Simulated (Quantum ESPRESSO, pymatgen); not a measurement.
# Which functional reproduces the cell of SnO (Romarchite)?, part 2 of 2

A determination of SnO (Romarchite) (doi:10.1016/0022-4596(81)90068-2, 1981; from the Crystallography Open Database) has the symmetry P4/nmm by its coordinates and, in the standard setting, a = 3.7986 Å, c = 4.8408 Å; the temperature isn't stated. Of 3 other database entries left by a screen for date, conditions and known doubts (one for each paper, copies merged, outliers from papers on other subjects dropped), 2 agree within 0.3 % on the edges; their volumes differ by +0.1 to +3.8 %. The database also has entries of this formula in Cmc2_1, which weren't examined. The calculations give a static lattice, without the thermal and zero-point expansion that the measured cell holds, so a cell somewhat smaller than measured can be the better one. The base settings aren't converged: a higher cutoff moves the PBE volume by -4.1 %. How near does each level of theory come, and at what cost?

Plane-wave DFT relaxations.

So far, conv a (Å): step 2 (PBE, the base run (Quantum ESPRESSO, GBRV 1.5 ultrasoft)) 3.87; step 3 (PBEsol) 3.81; step 4 (LDA) 3.77.

## (5) vdW-DF-cx

Level of this step: DFT, vdW-DF-cx, plane waves, GBRV 1.5 ultrasoft potentials, scalar-relativistic, no spin, cell and ions relaxed at zero pressure, no thermal or zero-point expansion (Quantum ESPRESSO).

vdW-DF-cx is a nonlocal functional that holds dispersion in the density itself; it runs on the PBE potentials.

File pw.in:

```
&control
  calculation = 'vc-relax'
  pseudo_dir = './'
  outdir = './tmp'
  disk_io = 'none'
  tstress = .true.
  tprnfor = .true.
  forc_conv_thr = 3.89e-04
  etot_conv_thr = 1.0e-4
  nstep = 60
/
&system
  ibrav = 0
  nat = 4
  ntyp = 2
  ecutwfc = 40
  ecutrho = 240
  occupations = 'smearing'
  smearing = 'fd'
  degauss = 0.00367
  input_dft = 'vdw-df-cx'
/
&electrons
  conv_thr = 2.0e-08
  mixing_beta = 0.4
  electron_maxstep = 120
/
&ions
/
&cell
  press_conv_thr = 0.15
/
ATOMIC_SPECIES
  Sn 118.710 sn_pbe_v1.4.uspp.F.UPF
  O 15.999 o_pbe_v1.2.uspp.F.UPF
CELL_PARAMETERS angstrom
  3.79860000 0.00000000 0.00000000
  0.00000000 3.79860000 0.00000000
  0.00000000 0.00000000 4.84080000
ATOMIC_POSITIONS crystal
  Sn 0.50000000 0.00000000 0.23690000
  Sn 0.00000000 0.50000000 0.76310000
  O 0.00000000 0.00000000 0.00000000
  O 0.50000000 0.50000000 0.00000000
K_POINTS automatic
  7 7 6 0 0 0
```

The run is started by

```sh
$ OMP_NUM_THREADS=1 mpirun -n 4 pw.x -nk 4 -in pw.in > pw.x.log
```

The program printed:

```text
[banner, memory and clock lines left out]
Program PWSCF v.7.5 starts

          URL

     IMPORTANT: XC functional enforced from input :
     Exchange-correlation= VDW-DF-CX
                           (   1   4  27   0   1   0   0)
     Any further DFT definition will be discarded
     Please, verify this is what you really want

     Message from routine setup:
     using ibrav=0 with symmetry is DISCOURAGED, use correct ibrav instead

[...]
0.00000000   0.00000000   0.00002047            0.00        0.00        3.01

     Message from routine punch:
     Nothing written, as per user request (disk_io='none')

     [... timings left out ...]
Note: The following floating-point exceptions are signalling: IEEE_UNDERFLOW_FLAG
Note: The following floating-point exceptions are signalling: IEEE_UNDERFLOW_FLAG
Note: The following floating-point exceptions are signalling: IEEE_UNDERFLOW_FLAG
Note: The following floating-point exceptions are signalling: IEEE_UNDERFLOW_FLAG
[key lines of the parts left out:]
!    total energy              =    -382.73819292 Ry
the Fermi energy is    10.1887 ev
convergence has been achieved in  13 iterations
```

It took 2.4 min on 4 MPI ranks of Arm Neoverse V1, shared host; peak memory 0.45 GiB; 9.8 min of CPU time.

Conventional cell: a = 3.8222 Å (+0.62 %), c = 4.6874 Å (-3.17 %); volume 17.120 Å³ an atom.

vdW-DF-cx: volume error -2.0 %, against +7.2 % for PBE; the edges move by 6.34 % at most.

## (6) rVV10

rVV10 joins a stiff exchange to a nonlocal correlation term; it runs on the PBE potentials.

pw.in: that of step 5 with these lines changed.

```diff
@@ -20,3 +20,3 @@
   degauss = 0.00367
-  input_dft = 'vdw-df-cx'
+  input_dft = 'rvv10'
 /
```

The program printed:

```text
[banner, memory and clock lines left out]
Program PWSCF v.7.5 starts

          URL

     IMPORTANT: XC functional enforced from input :
     Exchange-correlation= RVV10
                           (   1   4  13   4  26   0   0)
     Any further DFT definition will be discarded
     Please, verify this is what you really want

     Message from routine setup:
     using ibrav=0 with symmetry is DISCOURAGED, use correct ibrav instead

     G-vector sticks info
[...]
SCF correction compared to forces is large: reduce conv_thr to get better values

     Computing stress (Cartesian axis) and pressure

          total   stress  (Ry/bohr**3)                   (kbar)     P=        0.30
[...]
0.00000000   0.00000274   0.00000000            0.00        0.40        0.00
   0.00000000   0.00000000   0.00000073            0.00        0.00        0.11

     Message from routine punch:
     Nothing written, as per user request (disk_io='none')

     [... timings left out ...]
[key lines of the parts left out:]
!    total energy              =    -383.71917096 Ry
the Fermi energy is     9.1636 ev
convergence has been achieved in  12 iterations
```

The job ended after 2.2 min (4 MPI ranks; peak memory 0.48 GiB; 8.8 min of CPU time).

Conventional cell: a = 3.8879 Å (+2.35 %), c = 4.9270 Å (+1.78 %); volume 18.619 Å³ an atom.

rVV10: volume error +6.6 %, against +7.2 % for PBE; the edges move by 1.56 % at most.

## (7) PBE (QE, PseudoDojo)

Quantum ESPRESSO runs PBE again with another set of potentials, PseudoDojo 0.4.1 norm-conserving, and a cutoff of 1143 eV that wasn't tested.

pw.in: that of step 6 with these lines changed.

```diff
@@ -15,4 +15,4 @@
   ntyp = 2
-  ecutwfc = 40
-  ecutrho = 240
+  ecutwfc = 84
+  ecutrho = 336
   occupations = 'smearing'
@@ -20,3 +20,2 @@
   degauss = 0.00367
-  input_dft = 'rvv10'
 /
@@ -33,4 +32,4 @@
 ATOMIC_SPECIES
-  Sn 118.710 sn_pbe_v1.4.uspp.F.UPF
-  O 15.999 o_pbe_v1.2.uspp.F.UPF
+  Sn 118.710 Sn.upf
+  O 15.999 O.upf
 CELL_PARAMETERS angstrom
```

The program printed:

```text
[banner, memory and clock lines left out]
Program PWSCF v.7.5 starts

          URL

     Message from routine setup:
     using ibrav=0 with symmetry is DISCOURAGED, use correct ibrav instead

     G-vector sticks info

     bravais-lattice index     =            0
     lattice parameter (alat)  =       7.1783  a.u.
     unit-cell volume          =     471.3688 (a.u.)^3
     number of atoms/cell      =            4
[...]
Total force =     0.000040     Total SCF correction =     0.000004

     Computing stress (Cartesian axis) and pressure

          total   stress  (Ry/bohr**3)                   (kbar)     P=        0.61
[...]
0.00000000   0.00000358   0.00000000            0.00        0.53        0.00
   0.00000000   0.00000000   0.00000525            0.00        0.00        0.77

     Message from routine punch:
     Nothing written, as per user request (disk_io='none')

     [... timings left out ...]
[key lines of the parts left out:]
!    total energy              =    -381.42786811 Ry
the Fermi energy is     9.3093 ev
convergence has been achieved in  13 iterations
```

Elapsed: 5.3 min, on 4 MPI ranks; peak memory 0.43 GiB; 21 min of CPU time.

Conventional cell: a = 3.8760 Å (+2.04 %), c = 5.0324 Å (+3.96 %); volume 18.900 Å³ an atom.

PBE (QE, PseudoDojo): volume error +8.2 %, against +7.2 % for PBE; the edges move by 0.55 % at most; the base run's own cutoff isn't converged, which accounts for part at most of it.

## (8) PBE-D3(BJ)

Semilocal functionals miss long-range dispersion, so an attractive term is added, which should shrink the cell.

pw.in: that of step 7 with these lines changed.

```diff
@@ -15,4 +15,4 @@
   ntyp = 2
-  ecutwfc = 84
-  ecutrho = 336
+  ecutwfc = 40
+  ecutrho = 240
   occupations = 'smearing'
@@ -20,2 +20,5 @@
   degauss = 0.00367
+  vdw_corr = 'dft-d3'
+  dftd3_version = 4
+  dftd3_threebody = .false.
 /
@@ -32,4 +35,4 @@
 ATOMIC_SPECIES
-  Sn 118.710 Sn.upf
-  O 15.999 O.upf
+  Sn 118.710 sn_pbe_v1.4.uspp.F.UPF
+  O 15.999 o_pbe_v1.2.uspp.F.UPF
 CELL_PARAMETERS angstrom
```

The program printed:

```text
[banner, memory and clock lines left out]
Program PWSCF v.7.5 starts

          URL

     Message from routine setup:
     using ibrav=0 with symmetry is DISCOURAGED, use correct ibrav instead

     G-vector sticks info

     bravais-lattice index     =            0
     lattice parameter (alat)  =       7.1783  a.u.
     unit-cell volume          =     471.3688 (a.u.)^3
     number of atoms/cell      =            4
[...]
SCF correction compared to forces is large: reduce conv_thr to get better values

     Computing stress (Cartesian axis) and pressure

          total   stress  (Ry/bohr**3)                   (kbar)     P=        0.65
[...]
0.00000000   0.00000176   0.00000000            0.00        0.26        0.00
   0.00000000   0.00000000   0.00000979            0.00        0.00        1.44

     Message from routine punch:
     Nothing written, as per user request (disk_io='none')

     [... timings left out ...]
[key lines of the parts left out:]
!    total energy              =    -383.22255908 Ry
the Fermi energy is    10.0870 ev
convergence has been achieved in  13 iterations
```

Wall time 2 min (4 MPI ranks); peak memory 0.39 GiB; 8 min of CPU time.

Conventional cell: a = 3.8380 Å (+1.04 %), c = 4.7344 Å (-2.20 %); volume 17.434 Å³ an atom.

PBE-D3(BJ): volume error -0.2 %, against +7.2 % for PBE; the edges move by 5.40 % at most.

## (9) Side by side

```csv
run,Δa (%),Δc (%),c/a,ΔV (%),largest atom shift from the start (Å),wall time
PBE,+1.82,+3.39,1.2940,+7.2,0.026,1.9 min
PBEsol,+0.19,-2.73,1.2373,-2.4,0.037,1.9 min
LDA,-0.88,-5.70,1.2124,-7.4,0.063,1.7 min
vdW-DF-cx,+0.62,-3.17,1.2263,-2.0,0.045,2.4 min
rVV10,+2.35,+1.78,1.2672,+6.6,0.001,2.2 min
"PBE (QE, PseudoDojo)",+2.04,+3.96,1.2984,+8.2,0.033,5.3 min
PBE-D3(BJ),+1.04,-2.20,1.2336,-0.2,0.037,2 min
```

The measured c/a is 1.2744. Shifts are changes of fractional coordinates times the final cell. Quantum ESPRESSO times are on 4 MPI ranks of Arm Neoverse V1, shared host.

## (10) Summary of results

| Item | Value |
| --- | --- |
| measured volume | 17.462 Å³ an atom |
| range over the levels shown, base settings | -7.4 to +7.2 % |
| a, PBE-D3(BJ) | 3.8380 Å (measured 3.7986 Å) |
| c, PBE-D3(BJ) | 4.7344 Å (measured 4.8408 Å) |

What this shows: Among the levels shown here at base settings, second runs of a level in another program or with other potentials apart, nearest the measured volume is PBE-D3(BJ) (-0.2 %) and furthest LDA (-7.4 %). Thermal and zero-point motion add to the measured volume, from a few tenths of a percent in stiff or open networks to a few percent in soft salts, soft metals and crystals of the lightest elements, and a static lattice lacks it, so the fair target lies somewhat below the measured value, by an amount that wasn't calculated. The other entries differ from the reference by up to 3.8 % in volume. The order among levels that lie close together is therefore not settled, and convergence was looked at for the base level at most. LDA and PBE bracket the measured volume, as they mostly do. Dispersion changes the volume by -7.3 points in PBE-D3(BJ). PBE (QE, PseudoDojo) lands +1.0 points from the PBE run with GBRV potentials (single edges by up to 0.6 %); the base run's own cutoff isn't converged, which accounts for part at most of it. The error isn't isotropic: the best volume hides -2.2 % on c and +1.0 % on a. The levels differ most on c (a spread of 9.1 points, against 3.2 on a), the soft direction of this structure. A further PBE run with a higher cutoff moved an edge by 3.06 % and the volume by -4.1 %, so the base settings aren't converged to better than that, and agreement or rank within it isn't safe. The structure is made of layers or chains that weak forces hold together. Along that direction a level without dispersion stops on a nearly flat energy surface, so its cell there is poorly defined and sensitive to settings. Among the Quantum ESPRESSO levels shown, wall times run from 1.7 min (LDA) to 2.4 min (vdW-DF-cx); they depend on the number of relaxation steps and on a shared host as well as on the functional. The series held 9 more runs that this account leaves out, of which 2 used unsound settings on purpose. A further level at base settings is among them, so «nearest», «furthest» and the ranges hold for the levels shown alone.

[Logs are printed without paths, hosts, clocks, repeated set-up lines and the standing remarks that a program may print on its own settings, such as how far it seeks lower states.]

[Hosts, paths, dates, database ids (printed as entryN), source tags and the programs' standing remarks are cut or masked in the printed files.]

[Quantum ESPRESSO's closing line is left out.]
